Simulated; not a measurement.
System: MnGa2S4, space group Pm.

The structure is monoclinic, space group Pm (No. 6). Conventional cell: a = 6.237 Å, b = 3.710 Å, c = 6.778 Å, α = 90.00°, β = 90.33°, γ = 90.00°. Mn has 4 S at 2.39 to 2.45 Å nearest. Nearest to Ga lie 4 S at 2.21 to 2.42 Å. Nearest to Ga lie 4 S at 2.22 to 2.40 Å. Nearest to S lie 2 Ga at 2.34 Å and 1 Mn at 2.39 Å. S has 2 Ga at 2.34 Å and 1 Mn at 2.39 Å nearest. S has 2 Ga at 2.40 to 2.42 Å and 2 Mn at 2.45 Å nearest. Farther neighbours and most contacts between anions are not listed.

```
Mn Ga S
1.0
     6.23704    0.00000    0.00000
     0.00000    3.70957    0.00000
    -0.03929    0.00000    6.77826
Mn Ga S
1 2 4
Direct
  0.36702 0.00000 0.65251
  0.90160 0.50000 0.85120
  0.35436 0.50000 0.16873
  0.98345 0.00000 0.65630
  0.50783 0.00000 0.32459
  0.51296 0.50000 0.84691
  0.99778 0.50000 0.16575
```

Computed with an electronic-structure code: PBEsol with U = 2.4 eV on Mn d; plane-wave spin-polarised DFT, collinear, default PAW files, self-consistent single point. Run with cutoff 420 eV, 6×8×6 k-mesh, Fermi-Dirac occupations, smearing width 0.1 eV, initial order ferro +, supercell matrix ([1, 0, 0], [0, 1, 0], [0, 0, 1]), start orbitals atoms, PAW set soft 2, starting moments 4.5 0 0 0 0 0 0 μB. The run is spin-polarised. Functional: PBEsol with U = 2.4 eV on Mn d. The cell is a computed entry of a database, at its computed volume; whether it is the phase that this substance takes at low temperature was not checked, so the results belong to this structure alone.

**Question.** Predict the site moment.

The site moments add up to 4.31 μB, near the cell's 5.00 μB; the rest lies between the atoms. Of the site moment by atom, the largest in size is 4.19 μB, on Mn1.

Site moment by atom:

```
atom  site moment (μB)
 Mn1              4.19
 Ga2              0.01
 Ga3              0.01
  S4              0.02
  S5              0.02
  S6              0.04
  S7              0.01
```

Measured cost: 36 s on 4 threads of Arm Neoverse V2, shared host (SCF, PBEsol+U, spin-polarised, MnGa2S4, 7 atoms, k-mesh 6×8×6, cutoff 420 eV).

[Logs and program files are shortened in this print: banners, set-up blocks, solver, clock and traceback lines can be left out without a mark of their own.]

[Logs are printed without paths, hosts, clocks, repeated set-up lines and the standing remarks that a program may print on its own settings, such as how far it seeks lower states.]

[Hosts, paths, dates, database ids (printed as entryN), source tags and the programs' standing remarks are cut or masked in the printed files.]

[Where a cell is said to come from a database of computed structures, the database is the Materials Project.]
